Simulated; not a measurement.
# Cd_i (6-fold void) in CdS (P6_3mc), charge +1

One charge state (+1) of a self-interstitial in CdS (P6_3mc), run in a cell of 72 host atoms with 1 Cd put in.

Method: plane-wave PAW DFT, r2SCAN; relaxation and single points of a defect supercell at fixed charge in a uniform background.

### 1. Set-up

The cell holds 73 atoms: 37 Cd and 36 S. Cell: a = 12.492 Å, b = 12.492 Å, c = 13.535 Å, α = 90.0°, β = 90.0°, γ = 120.0°. It derives from CdS (space group P6_3mc). Nearest the centre at fractional (0.279, 0.721, 0.094): Cd73 at 0.00 Å, S23 at 2.44 Å, Cd17 at 2.44 Å, Cd10 at 2.44 Å, Cd42 at 2.44 Å, S12 at 2.44 Å, S44 at 2.44 Å, S15 at 3.80 Å. The cell carries charge +1.

Structure file:

```xyz
73
Lattice="12.4917 0.0000 0.0000 -6.2458 10.8181 0.0000 0.0000 0.0000 13.5350" Properties=species:S:1:pos:R:3 pbc="T T T"
Cd    2.0819    1.2020    3.3845
Cd    0.0000    2.4040    0.0007
S     2.0819    1.2020    5.9344
S     0.0000    2.4040    2.5506
Cd    2.0819    1.2020   10.1520
Cd    0.0000    2.4040    6.7682
S     2.0819    1.2020   12.7019
S     0.0000    2.4040    9.3181
Cd    0.0000    4.8080    3.3845
Cd   -2.0819    6.0101    0.0007
S     0.0000    4.8080    5.9344
S    -2.0819    6.0101    2.5506
Cd    0.0000    4.8080   10.1520
Cd   -2.0819    6.0101    6.7682
S     0.0000    4.8080   12.7019
S    -2.0819    6.0101    9.3181
Cd   -2.0819    8.4141    3.3845
Cd   -4.1639    9.6161    0.0007
S    -2.0819    8.4141    5.9344
S    -4.1639    9.6161    2.5506
Cd   -2.0819    8.4141   10.1520
Cd   -4.1639    9.6161    6.7682
S    -2.0819    8.4141   12.7019
S    -4.1639    9.6161    9.3181
Cd    6.2458    1.2020    3.3845
Cd    4.1639    2.4040    0.0007
S     6.2458    1.2020    5.9344
S     4.1639    2.4040    2.5506
Cd    6.2458    1.2020   10.1520
Cd    4.1639    2.4040    6.7682
S     6.2458    1.2020   12.7019
S     4.1639    2.4040    9.3181
Cd    4.1639    4.8080    3.3845
Cd    2.0819    6.0101    0.0007
S     4.1639    4.8080    5.9344
S     2.0819    6.0101    2.5506
Cd    4.1639    4.8080   10.1520
Cd    2.0819    6.0101    6.7682
S     4.1639    4.8080   12.7019
S     2.0819    6.0101    9.3181
Cd    2.0819    8.4141    3.3845
Cd    0.0000    9.6161    0.0007
S     2.0819    8.4141    5.9344
S     0.0000    9.6161    2.5506
Cd    2.0819    8.4141   10.1520
Cd    0.0000    9.6161    6.7682
S     2.0819    8.4141   12.7019
S     0.0000    9.6161    9.3181
Cd   10.4097    1.2020    3.3845
Cd    8.3278    2.4040    0.0007
S    10.4097    1.2020    5.9344
S     8.3278    2.4040    2.5506
Cd   10.4097    1.2020   10.1520
Cd    8.3278    2.4040    6.7682
S    10.4097    1.2020   12.7019
S     8.3278    2.4040    9.3181
Cd    8.3278    4.8080    3.3845
Cd    6.2458    6.0101    0.0007
S     8.3278    4.8080    5.9344
S     6.2458    6.0101    2.5506
Cd    8.3278    4.8080   10.1520
Cd    6.2458    6.0101    6.7682
S     8.3278    4.8080   12.7019
S     6.2458    6.0101    9.3181
Cd    6.2458    8.4141    3.3845
Cd    4.1639    9.6161    0.0007
S     6.2458    8.4141    5.9344
S     4.1639    9.6161    2.5506
Cd    6.2458    8.4141   10.1520
Cd    4.1639    9.6161    6.7682
S     6.2458    8.4141   12.7019
S     4.1639    9.6161    9.3181
Cd   -1.0196    7.8007    1.2757
```

Known beforehand: the electronic dielectric constant, (6.29, 6.29, 6.38), and the static one, (9.82, 9.82, 10.49), computed on the host (DFPT, PBEsol, on the r2SCAN cell), and a cell off the functional's own equilibrium shifts the ionic part.

The cell's shortest repeat is 12.5 Å.

The total moment is held at 1 μB.

### 2. Relaxation, r2SCAN

Random displacements of about 0.05 Å break the site symmetry at the start, so that the relaxation can reach a distorted minimum if there is one. Forces are taken at one point at (¼, ¼, ¼). The cell holds 1 electron fewer than the neutral one, with a uniform background that keeps it neutral on the whole. The electron count is odd, so at least one spin is unpaired; this run locks the moment at 1 μB.

File qp1_M1.relax/input.yaml:

```yaml
crystal:
  lattice:
    - [4.16389271, -3.0e-08, 0.0]
    - [-2.08194633, 3.60603688, 0.0]
    - [0.0, 0.0, 6.76750797]
  atoms:
    - { symbol: Cd, position: [0.66666667, 0.33333333, 0.50010522] }
    - { symbol: Cd, position: [0.33333333, 0.66666667, 0.00010522] }
    - { symbol: S, position: [0.66666667, 0.33333333, 0.87689478] }
    - { symbol: S, position: [0.33333333, 0.66666667, 0.37689478] }
  supercell: [3, 3, 2]
  defects:
    - { interstitial: { symbol: Cd, position: [0.278919, 0.721081, 0.09425] } }
total_charge: 1
basis:
  ecutwfc: 500
  xc_grid: 2
hamiltonian:
  xc: r2scan
  pseudopotentials: { kind: paw, paw: { folder: soft_1 } }
kpoints:
  mp_grid: { grid: [1, 1, 1], shift: [0.25, 0.25, 0.25] }
magnetization:
  spin_polarized: true
  initial_magnetization: 1
  spin_locking: { lock_magnetization: hard }
scf:
  occupations: { method: fixed }
  max_iter: 60
output:
  forces: true
  charged_corrections: { epsilon: [6.29, 6.29, 6.38], static_epsilon: [9.82, 9.82, 10.49] }
relax:
  f_tol: 0.02
  max_steps: 80
  random_displacement: { amplitude: 0.05, seed: 5927 }
checkpoint:
  write: "../qp1_M1.relax.run"
  compress: false
  write_wavefunctions: true
  write_every: 100000
```

The run is started by

```sh
dft run input.yaml --threads 32 --pin off --max-ram 56524MiB --backend cuda --events-out ev --progress --plain --runs-dir out --max-vram 78GiB
```

Numbers of over 12 decimals in the logs are rounded to 6 here.

The log of the run:

```text
[... repeated set-up lines and file paths are left out, and long positions are rounded to six places ...]
Warning: This run holds its total moment fixed (magnetization.spin_locking.lock_magnetization: hard) and mixes its density by anderson or broyden (scf.mixing.algorithm, typed or taken by auto). [...]
Engine: dft, aarch64-unknown-linux-gnu
Pseudopotentials: kind: paw
Pseudopotential: Cd, paw, valence charge 20, recommended cutoff 500 eV (meta_gga), soft_1/Cd.paw
Pseudopotential: S, paw, valence charge 6, recommended cutoff 500 eV (meta_gga), soft_1/S.paw
Functional definition: r2SCAN
  parameter k0 = 0.174
  parameter k1 = 0.065
  parameter a1 = 4.9479
  exchange = r2scan_x(k0 = k0, k1 = k1, a1 = a1)
  correlation = r2scan_c
[...]
Crystal: 73 atoms, lattice volume = 1829.073 Å³
Basis set: ecut = 500 eV, 46549 PW (Γ), exchange–correlation on 192×192×200 points (8 copies of the dense FFT grid, shifted against one another)
Bands: 574, of which v1, the nominal top of the filled ones, is band 478 counted from 1 (477 counted from 0)
Symmetry: 1 space group operations
k-points: 1
Non-local potential: Cd, projectors of the file, l = 0: 3, l = 1: 2, l = 2: 2, l = 3: 1
Non-local potential: S, projectors of the file, l = 0: 2, l = 1: 2, l = 2: 1
PAW form: soft (Blöchl's): semilocal exchange-correlation on the pseudo side does not see the compensation charge
PAW frozen core: Cd, regenerated for the run's functional (the file was generated under x = pbe(κ = 0.804, μ = 0.219515), c = pbe(β = 0.066725))
PAW frozen core: S, regenerated for the run's functional (the file was generated under x = pbe(κ = 0.804, μ = 0.219515), c = pbe(β = 0.066725))
PAW one-centre angular grid: Cd, 590 points (default); XC on 160 Gauss nodes
PAW one-centre angular grid: S, 302 points (default); XC on 160 Gauss nodes
Initial density: superposition of atomic densities (chi_scale 0.1, normalization cell, long waves kept (reshape's long-wave potential 0.18 eV rms))
Starting moments: Σ|m| = 1 μB on 73 of 73 sites
Initial wavefunctions: pseudopotential atomic-orbital guess
[...]
Functional: x = r2scan, c = r2scan; τ floored in thin density (d = 2e-4 eV/Å³)
iter 1 solved again at ethr=1.70e-3 eV; its pass at ethr=3.10e-3 eV (dr2=1.63e1 eV) is discarded
SCF iter   1: F=—  HF=-338596.403273 eV  |F-HF|=—  |Δ(HF+E_count)|=         —  Δρ=1.70e-2 (↑1.64e-2 ↓1.70e-2)  dr2=1.63e1  dr2_τ=1.34e-1  dr2_m=3.10e-2  M=1.000 μB ∫|m|=1.037 μB  β_m=1.20  ethr=1.70e-3  ⟨swp⟩=1.0  Hψ=5014  notcnv=0  defer=184
preconditioner: auto → Resta (q_TF=auto, 2.448 Å⁻¹)  ε∞=4.2  [insulator: Δε(μ)=0.911 eV  Ē_g=12.385 eV  n_scr=454 (ndim 8)  ℏωp=22.3 eV  f_vac=0.080  ε∞_Penn≈4.2]
spin=Collinear: Resta preconditioning applied to the charge; magnetization (m = ρ↑ − ρ↓) channel mixes plain (no charge-response kernel on spin).
SCF iter   2: F=—  HF=-338595.431925 eV  |F-HF|=—  |Δ(HF+E_count)|=   9.71e-1  Δρ=1.11e-2 (↑1.11e-2 ↓1.10e-2)  dr2=7.26e0  dr2_τ=1.28e-1  dr2_m=1.21e-3  M=1.000 μB ∫|m|=1.132 μB  β_m=1.20  ethr=1.70e-3  ⟨swp⟩=3.0  Hψ=1408  notcnv=0  defer=188  κ⁻¹=1.0e0(r=1)
[...]
SCF iter  11: F=-338596.028363 eV  HF=-338596.028355 eV  |F-HF|=7.53e-6  |Δ(HF+E_count)|=   1.57e-5  Δρ=1.40e-5 (↑1.36e-5 ↓1.40e-5)  dr2=6.18e-6  dr2_τ=2.00e-7  dr2_m=4.42e-8  M=1.000 μB ∫|m|=1.130 μB  ethr=1.05e-9  ⟨swp⟩=4.0  Hψ=3470  notcnv=0
SCF 1 converged in 11 iterations: F = -338596.028363 eV  dr2 = 6.18e-6
  greatest PAW one-centre occupation: 1.002 electrons in one spin orbital (limit 2), on the Cd atom at site 72 (counted from 0), in its partial waves of l = 0
relax step   1: F+E_penalty+E_count = -338596.02836256 eV  Δ(F+E_penalty+E_count) = +0.000e0 eV  max|allowed force component| = 3.374e0 eV/Å  Δτ_max = 0.0000 Å  (11 SCF iters, dr2 threshold 1.00e-5 eV, accepted)
[... the SCF cycles and remarks between the steps are left out from here to the last step ...]
relax step   2: F+E_penalty+E_count = -338598.39810642 eV  Δ(F+E_penalty+E_count) = -2.370e0 eV  max|allowed force component| = 1.205e0 eV/Å  Δτ_max = 0.1971 Å  (8 SCF iters, dr2 threshold 1.00e-4 eV, accepted)
relax step   3: F+E_penalty+E_count = -338598.83717729 eV  Δ(F+E_penalty+E_count) = -4.391e-1 eV  max|allowed force component| = 7.131e-1 eV/Å  Δτ_max = 0.1949 Å  (7 SCF iters, dr2 threshold 9.07e-5 eV, accepted)
relax step   4: F+E_penalty+E_count = -338599.02374236 eV  Δ(F+E_penalty+E_count) = -1.866e-1 eV  max|allowed force component| = 4.857e-1 eV/Å  Δτ_max = 0.1995 Å  (7 SCF iters, dr2 threshold 6.48e-5 eV, accepted)
relax step   5: F+E_penalty+E_count = -338599.15367489 eV  Δ(F+E_penalty+E_count) = -1.299e-1 eV  max|allowed force component| = 3.723e-1 eV/Å  Δτ_max = 0.2000 Å  (7 SCF iters, dr2 threshold 8.27e-5 eV, accepted)
relax step   6: F+E_penalty+E_count = -338599.25012265 eV  Δ(F+E_penalty+E_count) = -9.645e-2 eV  max|allowed force component| = 2.399e-1 eV/Å  Δτ_max = 0.2000 Å  (7 SCF iters, dr2 threshold 6.43e-5 eV, accepted)
relax step   7: F+E_penalty+E_count = -338599.29537705 eV  Δ(F+E_penalty+E_count) = -4.525e-2 eV  max|allowed force component| = 2.841e-2 eV/Å  Δτ_max = 0.2000 Å  (7 SCF iters, dr2 threshold 2.39e-5 eV, accepted)
relax step   8: F+E_penalty+E_count = -338599.29538074 eV  Δ(F+E_penalty+E_count) = -3.690e-6 eV  max|allowed force component| = 2.842e-2 eV/Å  Δτ_max = 0.0000 Å  (6 SCF iters, accepted)
[...]
relax step   9: F+E_penalty+E_count = -338599.29675219 eV  Δ(F+E_penalty+E_count) = -1.371e-3 eV  max|allowed force component| = 6.780e-3 eV/Å  Δτ_max = 0.0226 Å  (9 SCF iters, accepted)
[...]
SCF converged after 2 iterations
[...]
- { symbol: Cd, position: [0.216723, 0.782972, 0.257514] }
    - { symbol: Cd, position: [0.108906, 0.890451, -0.001504] }
    - { symbol: S, position: [0.220588, 0.778885, 0.442696] }
    - { symbol: S, position: [0.109160, 0.890312, 0.187275] }
    - { symbol: Cd, position: [0.220974, 0.778542, 0.747524] }
    - { symbol: Cd, position: [0.108329, 0.891026, 0.501104] }
    - { symbol: S, position: [0.220038, 0.779497, 0.936958] }
    - { symbol: S, position: [0.109744, 0.889694, 0.688726] }
    - { symbol: Cd, position: [0.557895, 0.117428, 0.252761] }
    - { symbol: Cd, position: [0.440568, 0.222161, 0.000702] }
    - { symbol: S, position: [0.554456, 0.112445, 0.439768] }
    - { symbol: S, position: [0.442639, 0.222374, 0.188512] }
    - { symbol: Cd, position: [0.555602, 0.112529, 0.746413] }
    - { symbol: Cd, position: [0.441858, 0.222838, 0.500024] }
    - { symbol: S, position: [0.557769, 0.118867, 0.935782] }
    - { symbol: S, position: [0.442624, 0.221976, 0.687853] }
    - { symbol: Cd, position: [0.557254, 0.442113, 0.252562] }
    - { symbol: Cd, position: [0.448033, 0.551048, -0.010263] }
    - { symbol: S, position: [0.554362, 0.445071, 0.439658] }
    - { symbol: S, position: [0.444117, 0.555206, 0.189990] }
    - { symbol: Cd, position: [0.555553, 0.443864, 0.746466] }
    - { symbol: Cd, position: [0.443451, 0.555885, 0.501308] }
    - { symbol: S, position: [0.557321, 0.442081, 0.935839] }
    - { symbol: S, position: [0.443693, 0.555587, 0.689397] }
    - { symbol: Cd, position: [0.563352, 0.782178, 0.256985] }
    - { symbol: Cd, position: [0.448657, 0.901216, -0.009830] }
    - { symbol: S, position: [0.554569, 0.778788, 0.442283] }
    - { symbol: S, position: [0.444179, 0.891629, 0.190722] }
    - { symbol: Cd, position: [0.556450, 0.778580, 0.746967] }
    - { symbol: Cd, position: [0.443598, 0.891292, 0.501395] }
    - { symbol: S, position: [0.556235, 0.779643, 0.936305] }
    - { symbol: S, position: [0.443804, 0.889452, 0.689482] }
    - { symbol: Cd, position: [0.888667, 0.110783, 0.250633] }
    - { symbol: Cd, position: [0.777674, 0.221924, 0.000635] }
    - { symbol: S, position: [0.887547, 0.111753, 0.438117] }
    - { symbol: S, position: [0.777516, 0.222018, 0.188326] }
    - { symbol: Cd, position: [0.888316, 0.110986, 0.749592] }
    - { symbol: Cd, position: [0.776776, 0.222729, 0.500093] }
    - { symbol: S, position: [0.887519, 0.111747, 0.938105] }
    - { symbol: S, position: [0.777503, 0.221915, 0.687876] }
    - { symbol: Cd, position: [0.882252, 0.441756, 0.252655] }
    - { symbol: Cd, position: [0.777283, 0.558826, 0.000665] }
    - { symbol: S, position: [0.887002, 0.444964, 0.439633] }
    - { symbol: S, position: [0.777027, 0.556734, 0.188458] }
    - { symbol: Cd, position: [0.886934, 0.443827, 0.746402] }
    - { symbol: Cd, position: [0.776644, 0.557552, 0.500028] }
    - { symbol: S, position: [0.880755, 0.441785, 0.935769] }
    - { symbol: S, position: [0.777426, 0.556760, 0.687867] }
    - { symbol: Cd, position: [0.888220, 0.778459, 0.250461] }
    - { symbol: Cd, position: [0.777428, 0.890335, -0.001483] }
    - { symbol: S, position: [0.887605, 0.778682, 0.438034] }
    - { symbol: S, position: [0.778188, 0.890003, 0.187203] }
    - { symbol: Cd, position: [0.888343, 0.777866, 0.749719] }
    - { symbol: Cd, position: [0.778299, 0.890841, 0.500765] }
    - { symbol: S, position: [0.887561, 0.778523, 0.938190] }
    - { symbol: S, position: [0.778330, 0.889678, 0.688423] }
    - { symbol: Cd, position: [0.331956, 0.667891, 0.100761] }
```

It took 26 s on 1 × NVIDIA GB200 with 32 threads of Arm Neoverse V2, shared host; peak memory 4.5 GiB; 69 s of CPU time.

Step by step:

```csv
step,energy less that of the first step (eV),largest force component (eV/Å)
1,0.0000,3.3741
2,-2.3697,1.2047
3,-2.8088,0.7131
4,-2.9954,0.4857
5,-3.1253,0.3723
6,-3.2218,0.2399
7,-3.2670,0.0284
8,-3.2670,0.0284
9,-3.2684,0.0068
```

The atoms that moved most (Å, from the sites as typed, ahead of the random displacement, the mean shift of all atoms taken out):

```csv
atom,dx,dy,dz,length
Cd73,0.999,-0.574,0.089,1.155
Cd42,-0.020,0.135,-0.133,0.190
Cd10,-0.124,-0.050,-0.132,0.188
Cd34,0.077,-0.047,-0.138,0.165
Cd17,-0.097,0.058,0.102,0.152
Cd41,0.074,0.049,0.095,0.130
Cd9,-0.006,-0.088,0.095,0.130
S31,-0.017,0.086,-0.035,0.094
```

The largest force component ends at 0.0068 eV/Å, within the tolerance of 0.02 eV/Å. The energy fell by 3.27 eV, counted from the randomly displaced start.

Neighbours of Cd73 at the end:

```csv
atom,distance (Å)
S44,2.709
S12,2.710
S36,2.716
Cd34,2.934
Cd42,2.935
Cd10,2.936
Cd17,3.273
Cd41,3.277
Cd9,3.280
S23,3.281
S47,3.293
S15,3.299
```

(Part 1 of 2 ends here.)

[Logs are printed without paths, hosts, clocks, repeated set-up lines and the standing remarks that a program may print on its own settings, such as how far it seeks lower states.]

[Hosts, paths, dates, database ids (printed as entryN), source tags and the programs' standing remarks are cut or masked in the printed files.]

[A defect's name tells the site on which it was built; relaxed atoms can leave that site.]

[For some hosts the program warned that the k-mesh of the response run may be too coarse for force constants and the static dielectric constant; such warnings are not shown here.]
